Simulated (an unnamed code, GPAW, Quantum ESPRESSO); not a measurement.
# The valence band of SnS as photoemission sees it, part 2 of 8

Aim: the valence spectrum of SnS from He I to hard X-rays, and which orbitals make each feature.

What experiments report for this system:
- Spin–orbit splitting, Sn 3d core-level splitting (3d3/2 - 3d5/2): 8.5 eV (XPS, Al Kalpha; single crystal exfoliated in UHV; 300 K; atomic-like core-level splitting, not a band splitting). “Linear dichroism of the optical properties of SnS and SnSe van der Waals crystals”, 2024, arxiv:2409.17412.

unnamed code, Quantum ESPRESSO 7.5 and GPAW 26.7.0; DFT, PBE, plane-wave PAW, default files, scalar-relativistic (the session's first sound run).

So far. Step 2 (Self-consistent run, DOS and bands): At this level the gap is 0.80 eV on the path.

### 3. With spin–orbit coupling

This step: DFT, PBE, plane-wave PAW, default files, with spin-orbit coupling (unnamed code).

Spin–orbit coupling splits and shifts levels of heavy atoms, so the bands are solved again with spinors.

Input file input.yaml:

```yaml
crystal:
  lattice:
    - [11.2, 0.0, 0.0]
    - [0.0, 3.987, 0.0]
    - [0.0, 0.0, 4.334]
  atoms:
    - { symbol: Sn, position: [0.8806, 0.75, 0.8802] }
    - { symbol: Sn, position: [0.6194, 0.25, 0.3802] }
    - { symbol: Sn, position: [0.3806, 0.75, 0.6198] }
    - { symbol: Sn, position: [0.1194, 0.25, 0.1198] }
    - { symbol: S, position: [0.1492, 0.75, 0.5207] }
    - { symbol: S, position: [0.3508, 0.25, 0.0207] }
    - { symbol: S, position: [0.6492, 0.75, 0.9793] }
    - { symbol: S, position: [0.8508, 0.25, 0.4793] }
kpoints:
  mp_grid: { grid: [2, 6, 6] }
  band_path:
    path:
      - [0.0, 0.0, 0.0]
      - [0.5, 0.0, 0.0]
      - [0.5, 0.5, 0.0]
      - [0.0, 0.5, 0.0]
      - [0.0, 0.0, 0.0]
      - [0.0, 0.0, 0.5]
      - [0.5, 0.0, 0.5]
      - [0.5, 0.5, 0.5]
      - [0.0, 0.5, 0.5]
      - [0.0, 0.0, 0.5]
    npoints: 10
scf:
  occupations: { method: fermi_dirac, width: 0.02 }
  n_extra_bands: 40
hamiltonian:
  xc: pbe
  pseudopotentials: { kind: paw_fr }
output:
  forces: true
  stress: true
  dos:
    projected: true
    de: 0.05
    e_range: [-30, 12]
    nscf_kmesh: { grid: [4, 10, 10] }
    method: { smearing: { sigma: 0.08, scheme: gaussian } }
  fatbands: true
magnetization:
  noncollinear: true
  spin_orbit: true
```

Command:

```bash
> dft run input.yaml --threads 2 --pin off --max-ram 6144MiB --backend cpu --events-out ev --progress --plain --runs-dir out
```

Numbers of over 12 decimals in the logs are rounded to 6 here.

Log:

```text
[...]
non-collinear run that drives no moment, with spin-orbit: no starting moment large enough to seed its density (crystal.atoms[].spin), no starting occupations that ask for one, no magnetisation constraint and no magnetic field, so the semilocal B_xc is pinned to zero
Crystal: 8 atoms, lattice volume = 193.532 Å³
Basis set: ecut = 420 eV, 3783 PW (Γ), exchange–correlation on 150×54×60 points (8 copies of the dense FFT grid, shifted against one another)
Bands: 120, of which v1, the nominal top of the filled ones, is band 80 counted from 1 (79 counted from 0)
Symmetry: 8 space group operations + 8 with time reversal
[...]
k-points: 32 of 72
Projection manifold: j_resolved (fully-relativistic pseudo-atomic orbitals)
[...]
SCF iter   1: F=—  HF=-27717.484774 eV  |F-HF|=—  |Δ(HF+E_count)|=         —  Δρ=2.42e-2  dr2=1.31e0  dr2_m=0.00e0 (ungated)  ethr=3.10e-3  |M|=0.00e0 ∫|m|=0.00e0 μB  |m|>n=0.0e0 m-floor=0.0e0 τ_xc=0.0e0  β_m=0.30  ⟨swp⟩=6.2  Hψ=8886  notcnv=0  defer=604
[...]
spin=Noncollinear: Resta preconditioning applied to the charge; magnetization (m_x, m_y, m_z) channels mix plain (no charge-response kernel on spin).
SCF iter   2: F=—  HF=-27717.282747 eV  |F-HF|=—  |Δ(HF+E_count)|=   2.02e-1  Δρ=1.65e-2  dr2=5.44e-1  dr2_m=0.00e0 (ungated)  ethr=1.64e-3  |M|=0.00e0 ∫|m|=0.00e0 μB  |m|>n=0.0e0 m-floor=0.0e0 τ_xc=0.0e0  β_m=0.56  ⟨swp⟩=1.6  Hψ=2244  notcnv=0  defer=1004
[...]
SCF iter   8: F=-27717.209494 eV  HF=-27717.209494 eV  |F-HF|=1.34e-8  |Δ(HF+E_count)|=   3.91e-7  Δρ=3.71e-6  dr2=2.47e-8  dr2_m=0.00e0 (ungated)  ethr=1.25e-10  |M|=0.00e0 ∫|m|=0.00e0 μB  |m|>n=0.0e0 m-floor=0.0e0 τ_xc=0.0e0  ⟨swp⟩=14.9  Hψ=11680  notcnv=0
SCF 1 converged in 8 iterations: F = -27717.209494 eV  dr2 = 2.47e-8
[...]
NSCF: frozen V_eff on 91 k-points
[...]
SCF converged after 8 iterations
Magnetization: |M| = 0.0000 μB,  M = (+0.0000, +0.0000, +0.0000) μB
Absolute magnetization: 0.0000 μB (∫|m|)
  site 0: m = (+0.0000, +0.0000, +0.0000) μB, |m| = 0.0000 μB  (R = 1.08 Å)
  site 1: m = (+0.0000, +0.0000, +0.0000) μB, |m| = 0.0000 μB  (R = 1.08 Å)
  site 2: m = (+0.0000, +0.0000, +0.0000) μB, |m| = 0.0000 μB  (R = 1.08 Å)
  site 3: m = (+0.0000, +0.0000, +0.0000) μB, |m| = 0.0000 μB  (R = 1.08 Å)
  site 4: m = (+0.0000, +0.0000, +0.0000) μB, |m| = 0.0000 μB  (R = 1.08 Å)
  site 5: m = (+0.0000, +0.0000, +0.0000) μB, |m| = 0.0000 μB  (R = 1.08 Å)
  site 6: m = (+0.0000, +0.0000, +0.0000) μB, |m| = 0.0000 μB  (R = 1.08 Å)
  site 7: m = (+0.0000, +0.0000, +0.0000) μB, |m| = 0.0000 μB  (R = 1.08 Å)
Free energy (F): -27717.209494 eV
[...]
Internal energy: -27717.209494 eV  (E = F + TS)
E sigma→0 (E₀):  -27717.209494 eV
Fermi energy:    8.645448 eV
[...]
--- Forces (eV/Å), atoms counted from 1 ---
  atom   1  Sn     0.09549015     0.00000000     0.05784766
  atom   2  Sn    -0.09549015     0.00000000     0.05784766
  atom   3  Sn     0.09549015     0.00000000    -0.05784766
  atom   4  Sn    -0.09549015     0.00000000    -0.05784766
  atom   5  S     -0.08383487     0.00000000     0.05114651
  atom   6  S      0.08383487     0.00000000     0.05114651
  atom   7  S     -0.08383487     0.00000000    -0.05114651
  atom   8  S      0.08383487     0.00000000    -0.05114651
  max |Σ_I F_I| component: 2.78e-17 eV/Å
--- Stress (GPa, compression-positive) ---
        2.515786       0.000000       0.000000
        0.000000       2.265428       0.000000
        0.000000       0.000000       2.127816
  P = ⅓ Tr σ = 2.3030 GPa (23.030 kbar)
--- Band table (eV; the first three rows and the last of 32) ---
  k-point 0: bands = [... 76 lower, 7.4821, 7.4821, 7.7454, 7.7454, 9.1963, 9.1963, 11.1938, 11.1938, ... 36 higher]
  k-point 1: bands = [... 76 lower, 7.5988, 7.5988, 7.7511, 7.7511, 9.3628, 9.3628, 10.3663, 10.3663, ... 36 higher]
  k-point 2: bands = [... 76 lower, 7.7506, 7.7506, 8.1726, 8.1726, 9.4250, 9.4250, 9.9949, 9.9949, ... 36 higher]
  k-point 31: bands = [... 76 lower, 6.6365, 6.6365, 6.6365, 6.6365, 10.8615, 10.8615, 10.8615, 10.8615, ... 36 higher]
```

The job ended after 19 min (2 threads of Arm Neoverse V1, shared host; peak memory 2.5 GiB).

This step gave:

- free energy: -27717.2095 eV
- Fermi energy: 8.645 eV
- pressure: 2.303 GPa
- gap on the k-mesh: 0.8229 eV
- gap on the path: 0.7783 eV
- least direct gap on the path: 0.9088 eV
- valence top on path: 0.069 eV

The electronic bands at the labelled points (eV, zero at the valence-band maximum; v1 is the highest filled band, c1 the lowest empty one):

```csv
point,v4,v3,v2,v1,c1,c2,c3,c4
Γ,-0.75,-0.75,-0.49,-0.49,0.96,0.96,2.96,2.96
halfway,-0.68,-0.68,-0.51,-0.51,1.65,1.65,2.77,2.77
X,-0.58,-0.58,-0.58,-0.58,2.66,2.66,2.66,2.66
halfway,-0.48,-0.48,-0.48,-0.48,1.82,1.82,1.82,1.82
S,-1.03,-1.03,-1.03,-1.03,1.65,1.65,1.65,1.65
halfway,-0.94,-0.94,-0.94,-0.94,1.42,1.42,1.42,1.42
Y,-0.87,-0.87,-0.87,-0.87,1.29,1.29,1.29,1.29
halfway,-0.73,-0.73,-0.20,-0.20,1.16,1.16,1.51,1.51
Γ,-0.75,-0.75,-0.49,-0.49,0.96,0.96,2.96,2.96
halfway,-0.53,-0.53,-0.23,-0.23,1.35,1.35,1.59,1.59
Z,-0.04,-0.04,-0.04,-0.04,1.51,1.51,1.51,1.51
halfway,-0.02,-0.02,-0.02,-0.02,1.47,1.47,1.47,1.47
U,0.00,0.00,0.00,0.00,1.47,1.47,1.47,1.47
halfway,-1.22,-1.22,-1.22,-1.22,2.52,2.52,2.52,2.52
R,-1.60,-1.60,-1.60,-1.60,2.63,2.63,2.63,2.63
halfway,-1.42,-1.42,-1.42,-1.42,2.69,2.69,2.69,2.69
T,-1.42,-1.42,-1.42,-1.42,2.81,2.81,2.81,2.81
halfway,-0.91,-0.91,-0.84,-0.84,1.60,1.60,1.75,1.75
Z,-0.04,-0.04,-0.04,-0.04,1.51,1.51,1.51,1.51
```

Of the projections kept (Sn s, Sn p, S s, S p, not projected), the largest for each band there; the rest of the weight can lie on other orbitals:

```csv
point,v4,v3,v2,v1,c1,c2,c3,c4
Γ,S p 0.75,S p 0.75,S p 0.68,S p 0.68,Sn p 0.72,Sn p 0.72,not projected 0.46,not projected 0.46
X,S p 0.73,S p 0.73,S p 0.73,S p 0.73,Sn p 0.51,Sn p 0.51,Sn p 0.51,Sn p 0.51
S,S p 0.40,S p 0.40,S p 0.40,S p 0.40,Sn p 0.50,Sn p 0.50,Sn p 0.50,Sn p 0.50
Y,S p 0.47,S p 0.47,S p 0.47,S p 0.47,Sn p 0.60,Sn p 0.60,Sn p 0.60,Sn p 0.60
Γ,S p 0.75,S p 0.75,S p 0.68,S p 0.68,Sn p 0.72,Sn p 0.72,not projected 0.46,not projected 0.46
Z,S p 0.42,S p 0.42,S p 0.42,S p 0.42,Sn p 0.67,Sn p 0.67,Sn p 0.67,Sn p 0.67
```

The DOS has structure finer than the step of the table below, so its rows give means over 1 eV, whole bins alone (the curve runs from -23.5 to 7.85 eV). Peaks (eV: height): total -21.7: 77.2, -20.7: 137; S 3p -6.6: 1.76, -2.9: 4.37, -2.1: 6.67, -0.7: 3.37; Sn 5s -7.5: 2.49, -6.9: 2.59, -6.6: 2.85, -0.5: 1.52; Sn 5p 2.1: 3.41, 2.5: 3.69, 3.3: 4.94, 4.7: 4.01; S 3s -12.3: 9.69.

The DOS by E, zero at the valence-band maximum; means over each step; values in states/eV/cell:

```csv
E (eV),total,S 3p,Sn 5s,Sn 5p,S 3s,Sn 4d
-23,0,0,0,0,0,0
-22,16.0,0.0192,5.5e-4,0.00421,0.0128,16.0
-21,24.0,0.0319,0.00104,0.00716,0.0233,23.9
-20,0.0365,3.8e-5,0,1.3e-5,1.7e-5,0.0364
-19,0,0,0,0,0,0
-18,0,0,0,0,0,0
-17,0,0,0,0,0,0
-16,0,0,0,0,0,0
-15,0,0,0,0,0,0
-14,0.427,0.00509,0.0907,0.0519,0.279,2.1e-4
-13,3.61,0.0468,0.334,0.641,2.57,0.0119
-12,3.96,0.0173,0.111,0.498,3.30,0.0268
-11,0,0,0,0,0,0
-10,0,0,0,0,0,0
-9,0,0,0,0,0,0
-8,1.38,0.424,0.832,0.0792,0.0455,0.00133
-7,4.32,1.37,2.46,0.260,0.218,0.00367
-6,1.89,0.612,0.926,0.118,0.228,0.00203
-5,1.72,0.856,0.244,0.518,0.0960,0.00206
-4,4.65,2.90,0.169,1.47,0.0669,0.00842
-3,5.97,4.23,0.193,1.39,0.0865,0.0134
-2,5.76,4.35,0.362,0.916,0.0511,0.0131
-1,5.23,2.95,1.08,1.03,0.0767,0.00558
0,1.07,0.576,0.331,0.131,0.00958,8.9e-4
1,0.810,0.116,0.0702,0.502,0.0867,5.5e-4
2,4.54,0.786,0.283,2.89,0.343,0.00286
3,6.15,1.28,0.209,3.84,0.190,0.00313
4,5.23,1.07,0.0977,3.25,0.0906,0.00206
5,5.00,0.999,0.0728,2.77,0.0871,0.00141
6,3.81,0.619,0.0363,1.50,0.0433,6.7e-4
7,3.68,0.169,0.00987,0.516,0.0175,2.4e-4
```

Side by side:

```csv
quantity,this run,base run,difference
gap on the path (eV),0.7783,0.8035,-0.0252
least direct gap on the path (eV),0.9088,0.9329,-0.0241
gap on the k-mesh (eV),0.82287,0.84117,-0.0183
```

### 4. With LDA

This step: DFT, LDA, plane-wave PAW, default files, scalar-relativistic (unnamed code).

The run is repeated with LDA on the same cell, to see how much the levels hang on the functional.

Changes to input.yaml since step 3:

```diff
@@ -31,6 +31,6 @@
   occupations: { method: fermi_dirac, width: 0.02 }
-  n_extra_bands: 40
+  n_extra_bands: 20
 hamiltonian:
-  xc: pbe
-  pseudopotentials: { kind: paw_fr }
+  xc: lda
+  pseudopotentials: { kind: paw }
 output:
@@ -43,6 +43,2 @@
     nscf_kmesh: { grid: [4, 10, 10] }
-    method: { smearing: { sigma: 0.08, scheme: gaussian } }
   fatbands: true
-magnetization:
-  noncollinear: true
-  spin_orbit: true
```

Log:

```text
[...]
Crystal: 8 atoms, lattice volume = 193.532 Å³
Basis set: ecut = 420 eV, 3783 PW (Γ)
Bands: 60, of which v1, the nominal top of the filled ones, is band 40 counted from 1 (39 counted from 0)
Symmetry: 8 space group operations
[...]
k-points: 32 of 72
[...]
SCF iter   1: F=—  HF=-27000.046953 eV  |F-HF|=—  |Δ(HF+E_count)|=         —  Δρ=7.12e-3  dr2=1.29e-1  ethr=1.77e-3  ⟨swp⟩=6.4  Hψ=8475  notcnv=0  defer=208
[...]
SCF iter   7: F=-27000.002426 eV  HF=-27000.002426 eV  |F-HF|=2.87e-10  |Δ(HF+E_count)|=   1.27e-7  Δρ=1.97e-6  dr2=6.65e-9  ethr=1.25e-10  ⟨swp⟩=13.9  Hψ=10712  notcnv=0
SCF 1 converged in 7 iterations: F = -27000.002426 eV  dr2 = 6.65e-9
[...]
SCF converged after 7 iterations
Free energy (F): -27000.002426 eV
[...]
Internal energy: -27000.002426 eV  (E = F + TS)
E sigma→0 (E₀):  -27000.002426 eV
Fermi energy:    8.269901 eV
[...]
--- Forces (eV/Å), atoms counted from 1 ---
  atom   1  Sn    -0.05721665     0.00000000    -0.05224976
  atom   2  Sn     0.05721665     0.00000000    -0.05224976
  atom   3  Sn    -0.05721665     0.00000000     0.05224976
  atom   4  Sn     0.05721665     0.00000000     0.05224976
  atom   5  S     -0.00092295     0.00000000    -0.04229790
  atom   6  S      0.00092295     0.00000000    -0.04229790
  atom   7  S     -0.00092295     0.00000000     0.04229790
  atom   8  S      0.00092295     0.00000000     0.04229790
  max |Σ_I F_I| component: 7.05e-18 eV/Å
--- Stress (GPa, compression-positive) ---
       -2.099251       0.000000       0.000000
        0.000000      -2.406059       0.000000
        0.000000       0.000000      -2.471115
  P = ⅓ Tr σ = -2.3255 GPa (-23.255 kbar)
--- Band table (eV; the first three rows and the last of 32) ---
  k-point 0: bands = [... 36 lower, 6.1115, 6.7585, 7.1953, 7.4362, 8.8102, 10.8195, 10.8537, 10.9171, ... 16 higher]
  k-point 1: bands = [... 36 lower, 6.2394, 6.8641, 7.2691, 7.4381, 8.9798, 9.9817, 10.9081, 10.9493, ... 16 higher]
  k-point 2: bands = [... 36 lower, 6.5510, 7.3736, 7.4363, 7.8276, 9.0481, 9.6741, 9.7309, 10.1334, ... 16 higher]
  k-point 31: bands = [... 36 lower, 6.3201, 6.3201, 6.3201, 6.3201, 10.5446, 10.5446, 10.5446, 10.5446, ... 16 higher]
```

It took 72 s on 2 threads; peak memory 0.79 GiB; 2.4 min of CPU time.

Numbers from this step:

```
free energy                  : -27000.0024 eV
Fermi energy                 : 8.270 eV
pressure                     : -2.325 GPa
gap on the k-mesh            : 0.8117 eV
gap on the path              : 0.7741 eV
least direct gap on the path : 0.8856 eV
valence top on path          : 0.0742 eV
```

The electronic bands at the labelled points (eV, zero at the valence-band maximum; v1 is the highest filled band, c1 the lowest empty one):

```csv
point,v4,v3,v2,v1,c1,c2,c3,c4
Γ,-1.75,-1.10,-0.67,-0.42,0.95,2.96,2.99,3.06
halfway,-1.81,-1.64,-0.61,-0.44,1.65,2.76,2.83,3.18
X,-1.97,-1.97,-0.51,-0.51,2.69,2.69,2.72,2.72
halfway,-1.54,-1.54,-0.43,-0.43,1.84,1.84,2.77,2.77
S,-1.00,-1.00,-1.00,-1.00,1.68,1.68,1.68,1.68
halfway,-1.00,-1.00,-0.90,-0.90,1.43,1.43,1.76,1.76
Y,-0.93,-0.93,-0.84,-0.84,1.30,1.30,1.68,1.68
halfway,-1.61,-0.70,-0.70,-0.18,1.21,1.43,2.56,2.72
Γ,-1.75,-1.10,-0.67,-0.42,0.95,2.96,2.99,3.06
halfway,-1.24,-1.04,-0.47,-0.20,1.41,1.51,2.49,2.64
Z,-0.88,-0.88,-0.04,-0.04,1.51,1.51,2.02,2.02
halfway,-0.74,-0.74,-0.02,-0.02,1.47,1.47,2.02,2.02
U,-0.66,-0.66,0.00,0.00,1.47,1.47,1.97,1.97
halfway,-1.63,-1.63,-1.16,-1.16,2.55,2.55,3.20,3.20
R,-1.54,-1.54,-1.54,-1.54,2.68,2.68,2.68,2.68
halfway,-2.00,-2.00,-1.35,-1.35,2.71,2.71,2.91,2.91
T,-2.31,-2.31,-1.35,-1.35,2.84,2.84,3.06,3.06
halfway,-1.47,-1.47,-0.82,-0.82,1.67,1.67,3.20,3.20
Z,-0.88,-0.88,-0.04,-0.04,1.51,1.51,2.02,2.02
```

Of the projections kept (Sn s, Sn p, S s, S p, not projected), the largest for each band there; the rest of the weight can lie on other orbitals:

```csv
point,v4,v3,v2,v1,c1,c2,c3,c4
Γ,S p 0.87,S p 0.60,S p 0.76,S p 0.69,Sn p 0.73,not projected 0.47,Sn p 0.40,Sn p 0.64
X,S p 0.84,S p 0.84,S p 0.74,S p 0.74,Sn p 0.40,Sn p 0.40,Sn p 0.61,Sn p 0.61
S,S p 0.41,S p 0.41,S p 0.41,S p 0.41,Sn p 0.48,Sn p 0.48,Sn p 0.48,Sn p 0.48
Y,S p 0.40,S p 0.40,S p 0.48,S p 0.48,Sn p 0.60,Sn p 0.60,Sn p 0.35,Sn p 0.35
Γ,S p 0.87,S p 0.60,S p 0.76,S p 0.69,Sn p 0.73,not projected 0.47,Sn p 0.40,Sn p 0.64
Z,S p 0.43,S p 0.43,S p 0.44,S p 0.44,Sn p 0.66,Sn p 0.66,Sn p 0.47,Sn p 0.47
```

Maxima picked by a test of local sharpness, so broad peaks and shoulders can be missing; peaks within 0.45 eV of a curve's cut are left out. Valence peaks, by row:

```csv
photon energy (eV),binding energy (eV),height (% of the maximum within 13 eV),main shell,its share (%)
21.2,6.775,24.16,S 3p,88.34
21.2,2.175,100,S 3p,87.87
21.2,0.9753,65.92,S 3p,82.58
150,21.03,232,Sn 4d,99.43
150,12.28,75.75,S 3s,94.43
150,6.825,40.35,S 3p,56.76
150,2.125,100,S 3p,94.49
150,0.8753,67.85,S 3p,86.09
1487,21.03,2152,Sn 4d,99.95
1487,12.28,100,S 3s,84.25
1487,6.875,45.48,Sn 5s,65.62
1487,2.175,43.45,S 3p,60.74
1487,0.8753,41.78,S 3p,39.12
5415,21.03,899,Sn 4d,99.9
5415,12.28,100,S 3s,83.39
5415,6.975,69.43,Sn 5s,85.31
5415,2.075,30.74,Sn 5p,37.62
5415,0.7753,46.17,Sn 5s,62.41
```

Spectra as before, but with a recipe of its own (widths, and in some runs the light), which changes peak heights and what is resolved: Gaussian 0.6 eV, Lorentzian 0.05 eV plus 0.03 times the binding energy, unpolarised light, analyser at 60°, Fermi edge at 300 K; some photon energies differ too.

The two runs compared:

```csv
quantity,this run,base run,difference
gap on the path (eV),0.7741,0.8035,-0.0294
least direct gap on the path (eV),0.8856,0.9329,-0.0473
gap on the k-mesh (eV),0.81173,0.84117,-0.0294
```

One result that differs is the least direct gap on the path, 0.886 eV against 0.933 eV.

At this level the gap is 0.77 eV on the path.

[end of part 2 of 8]

[Logs are printed without paths, hosts, clocks, repeated set-up lines and the standing remarks that a program may print on its own settings, such as how far it seeks lower states.]

[Hosts, paths, dates, database ids (printed as entryN), source tags and the programs' standing remarks are cut or masked in the printed files.]

[Maps of the electrostatic potential energy from the unnamed code leave out the sawtooth potential of an applied field or a dipole correction, so their vacuum need not be flat; work functions include it.]

[Peak lists hold at most the 14 tallest peaks of each spectrum; further lines can be left out.]
